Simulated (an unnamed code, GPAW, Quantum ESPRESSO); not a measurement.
# Monolayer T-MnBr2: surface electronic structure, part 2 of 8

Wanted: the bands by layer, the work function or ionisation potential, and valence spectra of monolayer T-MnBr2.

unnamed code, Quantum ESPRESSO 7.5 and GPAW 26.7.0; DFT, LDA, plane-wave PAW, default files, scalar-relativistic (the session's first sound run).

So far, gap on the k-mesh (eV): step 2 (the crystal that the slab is cut from) 1.09.

## (3) Relaxing the atoms

System of this step: MnBr2. The cell holds 3 atoms: 2 Br and 1 Mn. Its edges and angles: a = 3.820 Å, b = 3.820 Å, c = 18.095 Å, α = 90.0°, β = 90.0°, γ = 120.0°. It derives from MnBr2. How the cell was made: sheets cut from a layered crystal; 1 sheet. Regions: L1, 1 atom (1 Br); L2, 1 atom (1 Mn); L3, 1 atom (1 Br). Vacuum lies along c.

Levels and vacuum steps follow bond lengths, so the atoms are relaxed first. A dispersion term is on. Its parameters are those fitted for PBE, a rough choice beside LDA, which binds strongly by itself.

Contents of input.yaml:

```yaml
crystal:
  lattice:
    - [3.82, 0.0, 0.0]
    - [-1.91, 3.308217042, 0.0]
    - [0.0, 0.0, 18.095]
  atoms:
    - { symbol: Br, position: [0.333333333, 0.666666667, 0.585520862] }
    - { symbol: Mn, position: [0.0, 0.0, 0.5], spin: 4.0 }
    - { symbol: Br, position: [0.666666667, 0.333333333, 0.414479138] }
magnetization:
  spin_polarized: true
kpoints:
  mp_grid: { grid: [6, 6, 1] }
scf:
  occupations: { method: fermi_dirac, width: 0.02 }
  n_extra_bands: 8
hamiltonian:
  xc: lda
  pseudopotentials: { kind: paw }
  dispersion: d3bj
output:
  forces: true
  write_potential: true
  volumetric_format: []
relax:
  f_tol: 0.03
  max_steps: 45
  cell: { fix: [c, alpha, beta] }
```

The run is started by

```console
$ dft run input.yaml --threads 8 --pin off --max-ram 14336MiB --backend cpu --events-out ev --progress --plain --runs-dir out
```

Numbers of over 12 decimals in the logs are rounded to 6 here.

What it wrote:

```text
Warning: the engine holds no damping parameters fitted to this dispersion correction and functional, so the run takes those fitted to pbe (hamiltonian.dispersion, under Limitations)
[...]
Crystal: 3 atoms, lattice volume = 228.674 Å³
Basis set: ecut = 420 eV, 4429 PW (Γ)
Bands: 23, of which v1, the nominal top of the filled ones, is band 15 counted from 1 (14 counted from 0)
Symmetry: 12 space group operations
[...]
k-points: 7 of 36
[...]
Starting moments: Σ|m| = 4 μB on 1 of 3 sites
[...]
iter 1 solved again at ethr=1.40e-3 eV; its pass at ethr=3.10e-3 eV (dr2=4.05e-1 eV) is discarded
[...]
SCF iter  11: F=-9231.040257 eV  HF=-9231.040257 eV  |F-HF|=1.27e-11  |Δ(HF+E_count)|=  1.64e-11  Δρ=1.23e-8 (↑1.23e-8 ↓7.48e-9)  dr2=9.92e-13  dr2_m=2.32e-14  M=5.000 μB ∫|m|=5.001 μB  ethr=1.00e-12  ⟨swp⟩=5.1  Hψ=1391  notcnv=0
SCF 1 converged in 11 iterations: F = -9231.040257 eV  dr2 = 9.92e-13
[...]
relax step   1: F+E_penalty+E_count = -9231.04025702 eV  Δ(F+E_penalty+E_count) = +0.000e0 eV  max|allowed force component| = 6.425e-1 eV/Å  Δτ_max = 0.0000 Å  P = -1.608 GPa  Ω = 228.674 Å³  fix = [c, alpha, beta]  reactions: c -1.401 GPa  (11 SCF iters, accepted)
Crystal: 3 atoms, lattice volume = 219.211 Å³
Basis set: ecut = 420 eV, 4321 PW (Γ)
[...]
Starting moments: Σ|m| = 4 μB on 1 of 3 sites; this step starts from the density that it was given
[...]
SCF iter   7: F=-9231.092452 eV  HF=-9231.092452 eV  |F-HF|=3.40e-8  |Δ(HF+E_count)|=   3.34e-7  Δρ=3.19e-6 (↑2.89e-6 ↓3.19e-6)  dr2=5.69e-8  dr2_m=6.97e-9  M=5.000 μB ∫|m|=5.001 μB  ethr=1.03e-9  ⟨swp⟩=8.8  Hψ=2285  notcnv=0
WARN: dispersion: an atom stands within reach of a switch of its C6 between two reference coordination numbers of its element: through that C6 alone, e_disp changes by 0.025 eV or more while the distances to its neighbours run over a stretch of 0.05 Å that contains this geometry (sites counted from 0 in the run's list of atoms or, in a supercell that it derives, in that cell's: here a list of 3) — site 1 (Mn): coordination number 5.663 (about 5.47 to 5.85 with every neighbour 0.05 Å farther or nearer), switch near 5.763 between the references 1.641 (weight 1.00) and 9.885 (weight 0.00), e_disp changing by some 0.14 eV. [rest of the remark cut]
SCF 2 converged in 7 iterations: F = -9231.092452 eV  dr2 = 5.69e-8
[...]
relax step   2: F+E_penalty+E_count = -9231.09245161 eV  Δ(F+E_penalty+E_count) = -5.219e-2 eV  max|allowed force component| = 7.101e-1 eV/Å  Δτ_max = 0.1683 Å  P = +0.803 GPa  Ω = 219.211 Å³  energy of the carried Pulay correction = +6.642e-4 eV  fix = [c, alpha, beta]  reactions: c +1.425 GPa  (7 SCF iters, dr2 threshold 3.00e-7 eV, accepted)
Crystal: 3 atoms, lattice volume = 217.089 Å³
Basis set: ecut = 420 eV, 4261 PW (Γ)
[...]
SCF iter   8: F=-9231.163091 eV  HF=-9231.163091 eV  |F-HF|=5.13e-10  |Δ(HF+E_count)|=   3.54e-9  Δρ=4.49e-7 (↑4.49e-7 ↓2.67e-7)  dr2=6.46e-10  dr2_m=1.46e-10  M=5.000 μB ∫|m|=5.001 μB  ethr=3.23e-11  ⟨swp⟩=6.9  Hψ=1909  notcnv=0
SCF 3 converged in 8 iterations: F = -9231.163091 eV  dr2 = 6.46e-10
relax step   3: F+E_penalty+E_count = -9231.16309093 eV  Δ(F+E_penalty+E_count) = -7.064e-2 eV  max|allowed force component| = 4.280e-2 eV/Å  Δτ_max = 0.1100 Å  P = -0.311 GPa  Ω = 217.089 Å³  energy of the carried Pulay correction = +8.170e-4 eV  fix = [c, alpha, beta]  reactions: c -0.095 GPa  (8 SCF iters, dr2 threshold 3.00e-7 eV, accepted)
[...]
relax step   4: F+E_penalty+E_count = -9231.16967512 eV  Δ(F+E_penalty+E_count) = -6.584e-3 eV  max|allowed force component| = 1.979e-2 eV/Å  Δτ_max = 0.0128 Å  P = -0.107 GPa  Ω = 213.031 Å³  energy of the carried Pulay correction = +1.113e-3 eV  fix = [c, alpha, beta]  reactions: c -0.047 GPa  (7 SCF iters, dr2 threshold 3.00e-7 eV, accepted)
[...]
relax step   5: F+E_penalty+E_count = -9231.17046357 eV  Δ(F+E_penalty+E_count) = -7.885e-4 eV  max|allowed force component| = 9.763e-5 eV/Å  Δτ_max = 0.0044 Å  P = +0.003 GPa  Ω = 211.249 Å³  energy of the carried Pulay correction = +1.245e-3 eV  fix = [c, alpha, beta]  reactions: c -0.002 GPa  (6 SCF iters, dr2 threshold 4.75e-8 eV, accepted)
[...]
SCF iter   1: F=—  HF=-9231.169263 eV  |F-HF|=—  |Δ(HF+E_count)|=         —  Δρ=3.70e-5 (↑2.51e-5 ↓3.70e-5)  dr2=1.33e-6  dr2_m=4.50e-7  M=5.000 μB ∫|m|=5.001 μB  β_m=0.65  ethr=4.64e-6  ⟨swp⟩=3.9  Hψ=3000  notcnv=0  defer=1
eigensolver tolerance schedule: the retry pair's looser diagonalisation over-reported the residual by 1010.47 of it (diagonalisation noise at an unbounded share of the residual, at the tolerance the schedule requests for it); recorded, not acted on — ethr = c·dr2/N_el stays at c = 1.0e-1
[...]
SCF iter   2: F=—  HF=-9231.169242 eV  |F-HF|=—  |Δ(HF+E_count)|=   2.12e-5  Δρ=1.87e-5 (↑1.87e-5 ↓1.12e-5)  dr2=1.09e-6  dr2_m=1.63e-7  M=5.000 μB ∫|m|=5.001 μB  β_m=0.47  ethr=4.59e-9  ⟨swp⟩=3.6  Hψ=734  notcnv=0  defer=2
[...]
SCF iter   8: F=-9231.169243 eV  HF=-9231.169243 eV  |F-HF|=1.27e-11  |Δ(HF+E_count)|=  2.00e-11  Δρ=3.30e-8 (↑3.30e-8 ↓2.56e-8)  dr2=1.56e-12  dr2_m=2.68e-13  M=5.000 μB ∫|m|=5.001 μB  ethr=1.00e-12  ⟨swp⟩=6.8  Hψ=1571  notcnv=0
[...]
SCF 6 converged in 8 iterations: F = -9231.169243 eV  dr2 = 1.56e-12
relax step   6: F+E_penalty+E_count = -9231.16924256 eV  Δ(F+E_penalty+E_count) = +1.221e-3 eV  max|allowed force component| = 6.977e-5 eV/Å  Δτ_max = 0.0000 Å  P = +0.003 GPa  Ω = 211.249 Å³  fix = [c, alpha, beta]  reactions: c -0.002 GPa  stress off target by 5.35e-3 GPa on what of the cell is left free  SCF on the basis re-selected at this cell (its energy is not comparable with the rows above)  (8 SCF iters)
basis re-selected at this cell: Δ(F+E_penalty+E_count) = +1.221e-3 eV, ΔP = +0.000 GPa vs the last step (what re-selecting the basis moved, of the pressure what is left beyond the Pulay correction that the steps carried, after the strain that the cell walked since its last selection, with what the two solves' SCF thresholds leave and, on support functions, any second-order correction that the steps lacked; it is no measure of the basis error at this ecutwfc). The dense FFT grid was sized anew with the basis: this SCF ran on 25×25×125 points, the steps before it on 27×27×125, so part of this shift can come from that change (see relax.cell in the input reference). [rest of the remark cut]
WARN: The output density's exchange-correlation potential varies sharply where the density is thin. Do not read a vacuum level from v_tot or v_xc, or from such a field of the output density. On a cell that repeats whose density bears no net charge and no dipole along the vacuum's axis use v_es (v_loc + v_h of the components); under efield.dipole_correction with no amplitude use v_es + v_field, which holds any externa [...]
SCF converged after 8 iterations
Magnetization: 5.0000 μB (17.0000 up, 12.0000 down)
Absolute magnetization: 5.0000 μB (∫|ρ↑−ρ↓|, with the PAW one-centre terms)
[...]
Per-site moments (μB) at R_I (Å): [(0.137667, 1.072707), (4.284645, 1.072707), (0.137667, 1.072707)]
Free energy (F): -9231.169243 eV
[...]
Internal energy: -9231.169243 eV  (E = F + TS)
E sigma→0 (E₀):  -9231.169243 eV
Fermi energy:    -1.205707 eV
[...]
--- Forces (eV/Å), atoms counted from 1 ---
  atom   1  Br     0.00000000     0.00000000     0.00006977
  atom   2  Mn     0.00000000     0.00000000     0.00000000
  atom   3  Br    -0.00000000    -0.00000000    -0.00006977
  max |Σ_I F_I| component: 1.85e-17 eV/Å
--- Stress (GPa, compression-positive) ---
        0.005346       0.000000       0.000000
        0.000000       0.005346       0.000000
        0.000000       0.000000      -0.001564
  P = ⅓ Tr σ = 0.0030 GPa (0.030 kbar)
--- Band table (eV; the first three rows and the last of 14) ---
  k-point 0 ↑: bands = [... 11 lower, -4.0296, -3.6670, -3.3723, -3.3723, -1.5520, -1.5520, 1.5830, 2.7404, ... 4 higher]
  k-point 1 ↑: bands = [... 11 lower, -4.0417, -3.9240, -3.2542, -3.2499, -2.2004, -1.6824, 2.5596, 3.6747, ... 4 higher]
  k-point 2 ↑: bands = [... 11 lower, -4.5993, -4.0254, -3.4750, -3.3585, -2.0829, -1.7382, 2.7172, 3.4917, ... 4 higher]
  k-point 6 ↓: bands = [... 11 lower, -4.5705, -0.0745, 0.1113, 0.1113, 0.9480, 0.9480, 4.1568, 5.3830, ... 4 higher]
--- Relaxed structure (5 steps of the walk, 5 accepted, 1 SCFs on fresh bases) ---
  F+E_penalty+E_count = -9231.16924256 eV   max|allowed force component| = 6.977e-5 eV/Å   (the final SCF, on the basis selected at the relaxed cell)
  cell:  # Å, volume = 211.2486 Å³
    - [3.671574, 0.0, 0]
    - [-1.835787, 3.179676, 0]
    - [0, 0, 18.095]
  atoms:
    - { symbol: Br, position: [0.333333, 0.666667, 0.583247] }
    - { symbol: Mn, position: [0, 0, 0.5] }
    - { symbol: Br, position: [0.666667, 0.333333, 0.416753] }
```

The job ended after 4.9 s (8 threads of Arm Neoverse V2, shared host; peak memory 0.55 GiB; 27 s of CPU time).

Relaxation path:

```
step  energy less that of the first step (eV)  largest force component (eV/Å)  pressure (GPa)  volume (Å³)
   1                                   0.0000                          0.6425           -1.61       228.67
   2                                  -0.0522                          0.7101            0.80       219.21
   3                                  -0.1228                          0.0428           -0.31       217.09
   4                                  -0.1294                          0.0198           -0.11       213.03
   5                                  -0.1302                          0.0001            0.00       211.25
  6*                                  -0.1290                          0.0001            0.00       211.25
```

Relaxation steps marked * repeat the geometry before them on a plane-wave basis chosen anew for their cell, so energy and pressure can jump there.

The run keeps the 12 symmetry operations that it works with, so distortions that break them were not tested.

```
cell as run  before  after  change
      a (Å)   3.820  3.672  -3.9 %
      b (Å)   3.820  3.672  -3.9 %
```

The atoms that moved most (Å, along periodic axes as changes of fractional coordinates times the final cell, across vacuum about the mean position):

```
atom     dx     dy      dz  length
 Br3  0.000  0.000   0.041   0.041
 Br1  0.000  0.000  -0.041   0.041
```

The relaxed structure:

```xyz
3
Lattice="3.6716 0.0000 0.0000 -1.8358 3.1797 0.0000 0.0000 0.0000 18.0950" Properties=species:S:1:pos:R:3
Br    0.0000    2.1198   10.5539
Mn    0.0000    0.0000    9.0475
Br    1.8358    1.0599    7.5411
```

Numbers from this step:

```yaml
free_energy: -9231.1692 eV
fermi_energy: -1.206 eV
gap_by_band_count: 0.7006 eV
site_moments: 0.1377, 4.285, 0.1377 μB
pressure: 0.003043 GPa
```

The relaxation ends with a largest force component of 7.0e-5 eV/Å.

## (4) Layer-resolved bands, DOS and potential

The main run: bands along the zone's path, the projected DOS and the planar potential.

Contents of input.yaml:

```yaml
crystal:
  lattice:
    - [3.6715740977, 0.0, 0.0]
    - [-1.8357870488, 3.1796764405, 0.0]
    - [0.0, 0.0, 18.095]
  atoms:
    - { symbol: Br, position: [0.3333333333, 0.6666666667, 0.5832472837] }
    - { symbol: Mn, position: [0.0, 0.0, 0.5], spin: 4.0 }
    - { symbol: Br, position: [0.6666666667, 0.3333333333, 0.4167527163] }
magnetization:
  spin_polarized: true
kpoints:
  mp_grid: { grid: [12, 12, 1] }
scf:
  occupations: { method: fermi_dirac, width: 0.02 }
  n_extra_bands: 8
hamiltonian:
  xc: lda
  pseudopotentials: { kind: paw }
output:
  forces: true
  write_potential: true
  volumetric_format: []
  efg: { contact_densities: true }
  dos:
    projected: true
    de: 0.05
    e_range: [-30, 12]
    method: { smearing: { sigma: 0.12, scheme: gaussian } }
  eigenstates:
    kpoints:
      - [0.33333333, 0.33333333, 0.0]
      - [0.31666667, 0.31666667, 0.0]
      - [0.3, 0.3, 0.0]
      - [0.28333333, 0.28333333, 0.0]
      - [0.26666667, 0.26666667, 0.0]
      - [0.25, 0.25, 0.0]
      # [... 40 more points ...]
      - [0.36666667, 0.26666667, 0.0]
      - [0.35, 0.3, 0.0]
    e_range: [-8.0, 6.0]
    unfold:
      supercell_matrix: [[1, 0, 0], [0, 1, 0], [0, 0, 1]]
      layers:
        axis: 3
        edges: [0.193424, 0.435859, 0.45724, 0.54276, 0.564141, 0.806576]
```

What it wrote:

```text
[...]
Crystal: 3 atoms, lattice volume = 211.249 Å³
Basis set: ecut = 420 eV, 4129 PW (Γ)
Bands: 23, of which v1, the nominal top of the filled ones, is band 15 counted from 1 (14 counted from 0)
Symmetry: 12 space group operations
[...]
k-points: 19 of 144
[...]
Starting moments: Σ|m| = 4 μB on 1 of 3 sites
[...]
SCF iter  12: F=-9230.464987 eV  HF=-9230.464987 eV  |F-HF|=1.09e-11  |Δ(HF+E_count)|=   5.19e-8  Δρ=3.52e-8 (↑1.08e-8 ↓3.52e-8)  dr2=6.52e-12  dr2_m=5.21e-13  M=5.000 μB ∫|m|=5.001 μB  ethr=1.68e-12  ⟨swp⟩=7.0  Hψ=4677  notcnv=0
SCF 1 converged in 12 iterations: F = -9230.464987 eV  dr2 = 6.52e-12
[...]
NSCF: frozen V_eff on 48 k-points
SCF converged after 12 iterations
Magnetization: 5.0000 μB (17.0000 up, 12.0000 down)
Absolute magnetization: 5.0000 μB (∫|ρ↑−ρ↓|, with the PAW one-centre terms)
[...]
Per-site moments (μB) at R_I (Å): [(0.137761, 1.072707), (4.284273, 1.072707), (0.137761, 1.072707)]
Free energy (F): -9230.464987 eV
[...]
Internal energy: -9230.464987 eV  (E = F + TS)
E sigma→0 (E₀):  -9230.464987 eV
Fermi energy:    -1.206497 eV
[...]
--- Forces (eV/Å), atoms counted from 1 ---
  atom   1  Br    -0.00000000     0.00000000     0.07539607
  atom   2  Mn     0.00000000     0.00000000     0.00000000
  atom   3  Br     0.00000000    -0.00000000    -0.07539607
  max |Σ_I F_I| component: 2.63e-31 eV/Å
[...]
atom   1  Br V_zz =    -1.368218   η = 0.0000   by run symmetry: allowed
[...]
atom   2  Mn V_zz =    -0.322330   η = 0.0000   by run symmetry: allowed
[...]
atom   3  Br V_zz =    -1.368218   η = 0.0000   by run symmetry: allowed
[...]
--- Band table (eV; the first three rows and the last of 38) ---
  k-point 0 ↑: bands = [... 11 lower, -4.0287, -3.6661, -3.3734, -3.3734, -1.5523, -1.5523, 1.5826, 2.7401, ... 4 higher]
  k-point 1 ↑: bands = [... 11 lower, -4.1464, -3.8434, -3.3111, -3.2876, -1.7953, -1.5960, 1.8868, 3.1219, ... 4 higher]
  k-point 2 ↑: bands = [... 11 lower, -4.0426, -3.9233, -3.2546, -3.2496, -2.2004, -1.6827, 2.5591, 3.6743, ... 4 higher]
  k-point 18 ↓: bands = [... 11 lower, -4.5712, -0.0739, 0.1117, 0.1117, 0.9483, 0.9483, 4.1566, 5.3827, ... 4 higher]
```

It took 5.9 s on 8 threads; peak memory 0.7 GiB.

Numbers from this step:

```
free energy                                    : -9230.4650 eV
gap by band count                              : 0.7013 eV
site moments                                   : 0.1378, 4.284, 0.1378 μB
zero of energy                                 : Fermi level
share of occupied states in no projected shell : 0.0082 of the occupied states in the window
DOS at the Fermi level                         : 3.00e-4 states/eV/cell
```

A(k,E), total, spin up over k along the path and E. Zero: Fermi level.

Ten even steps from '0' (0.04 eV⁻¹) to '9' (4.06 eV⁻¹), each cell a mean:
```
111123321333333333322222220011
111110012122222123321111112221
000000001211111210012222221000
000000000022222000000001000000
000000000000100000000000000000
000000000000000000000000000000
000000000000000000000000000000
000000000000000000000000000000
000000000011111000000000000000
222222223455455433334455543322
444344443211111233332211123344
111122223222222233211111111111
667666666667876666665555556666
333334556799999876544555543333
111233334543334544566555432111
555444444222222243223344566555
556776544455555545555555556655
555434443211111123433222223455
544443322222222223333222222345
011100000001111000001222222110
000000000000000000000000000000
000000000000000000000000000000
```
Columns: k along the path (Å⁻¹) from 0 to 2.70; rows upwards: E (eV) from -7.7 to 4.96.

A(k,E), total, spin dn over k along the path and E. Zero: Fermi level.

Values in eV⁻¹, 12 rows by 16 columns, each cell a mean:
```
0.17 0.16 0.17 0.35 0.92 1.06 1.36 1.22 1.00 0.90 0.92 1.15 1.31 0.98 0.49 0.18
0.16 0.17 0.17 0.16 0.25 0.79 0.98 0.93 0.47 0.20 0.21 0.30 0.36 0.28 0.19 0.16
1.60 1.54 1.47 1.41 1.36 1.50 1.65 1.58 1.37 1.39 1.60 1.69 1.70 1.67 1.61 1.60
2.41 2.41 2.42 2.42 2.39 2.14 1.89 2.00 2.26 2.16 1.86 1.72 1.68 1.80 2.21 2.40
0.31 0.35 0.44 0.54 0.65 0.80 0.96 0.88 0.78 0.82 0.86 0.87 0.88 0.81 0.48 0.31
0.10 0.11 0.12 0.14 0.16 0.21 0.26 0.23 0.18 0.16 0.15 0.15 0.15 0.13 0.11 0.10
0.13 0.15 0.19 0.32 0.71 1.31 1.67 1.55 1.00 0.55 0.30 0.22 0.20 0.17 0.14 0.13
1.29 1.28 1.66 2.09 2.40 2.36 2.32 2.32 2.40 2.21 2.23 2.27 2.33 2.00 1.41 1.30
1.64 2.07 1.85 1.68 1.27 0.73 0.37 0.52 1.01 1.44 1.21 1.14 1.09 1.44 1.98 1.65
2.13 1.67 1.52 1.19 0.87 0.77 0.72 0.74 0.82 1.06 1.45 1.20 1.00 1.07 1.44 2.10
0.22 0.25 0.19 0.13 0.13 0.17 0.21 0.19 0.15 0.13 0.21 0.56 0.77 0.71 0.43 0.23
0.06 0.06 0.05 0.05 0.04 0.04 0.04 0.04 0.04 0.04 0.05 0.07 0.08 0.07 0.06 0.06
```
Columns: k along the path (Å⁻¹) from 0 to 2.70; rows upwards: E (eV) from -7.7 to 4.96.

A(k,E), top over k along the path and E. Zero: Fermi level.

Ten even steps from '0' (0.02 eV⁻¹) to '9' (1.67 eV⁻¹), each cell a mean:
```
111112233455555545544333332111
111000013323432232222222211111
000000001232223310001111110000
000000000023332100000000000000
000000000012221100000111100000
000000111111111111100000000000
000000000000000000000000000000
000000000000000000000000000000
000000000001110000000000000000
001111111223332211112222211100
111111221111111111111000001111
000000111223432211100000000000
111112235688888654321100001111
111234667887777877665433321111
444566556554444555567899986544
666655554211111244334444467766
776666542222222224544333335677
776555433211111233454443444577
433332211222222211223333333434
000000000000000000001222222100
000000000000000000000000000000
000000000000000000000000000000
```
Columns: k along the path (Å⁻¹) from 0 to 2.70; rows upwards: E (eV) from -7.7 to 4.96.

A(k,E), middle over k along the path and E. Zero: Fermi level.

Ten even steps from '0' (0.04 eV⁻¹) to '9' (3.17 eV⁻¹), each cell a mean:
```
011111110010001011222111111000
111000001000110011111111111111
000000000111011100001111110000
000000000011111000000111110000
444333222234443222234555554444
445555665443233445554444444444
888776666554344566665555566788
222233444566766544332222233222
000000001111211111112222211000
222222222233333222223344433222
333333332210001222222111112333
111122222211111222211111111111
777776555444444455556666667777
334444555679998665555666654443
222233234543334443344445543332
333333333211111232222322334333
334444433344444333433333333433
333233333221112233332211112233
111111112222222221111111111111
000000000000000000000111111000
000000000000000000000000000000
000000000000000000000000000000
```
Columns: k along the path (Å⁻¹) from 0 to 2.70; rows upwards: E (eV) from -7.7 to 4.96.

(Part 2 of 8 ends here.)

[Logs are printed without paths, hosts, clocks, repeated set-up lines and the standing remarks that a program may print on its own settings, such as how far it seeks lower states.]

[Hosts, paths, dates, database ids (printed as entryN), source tags and the programs' standing remarks are cut or masked in the printed files.]

[Maps of the electrostatic potential energy from the unnamed code leave out the sawtooth potential of an applied field or a dipole correction, so their vacuum need not be flat; work functions include it.]
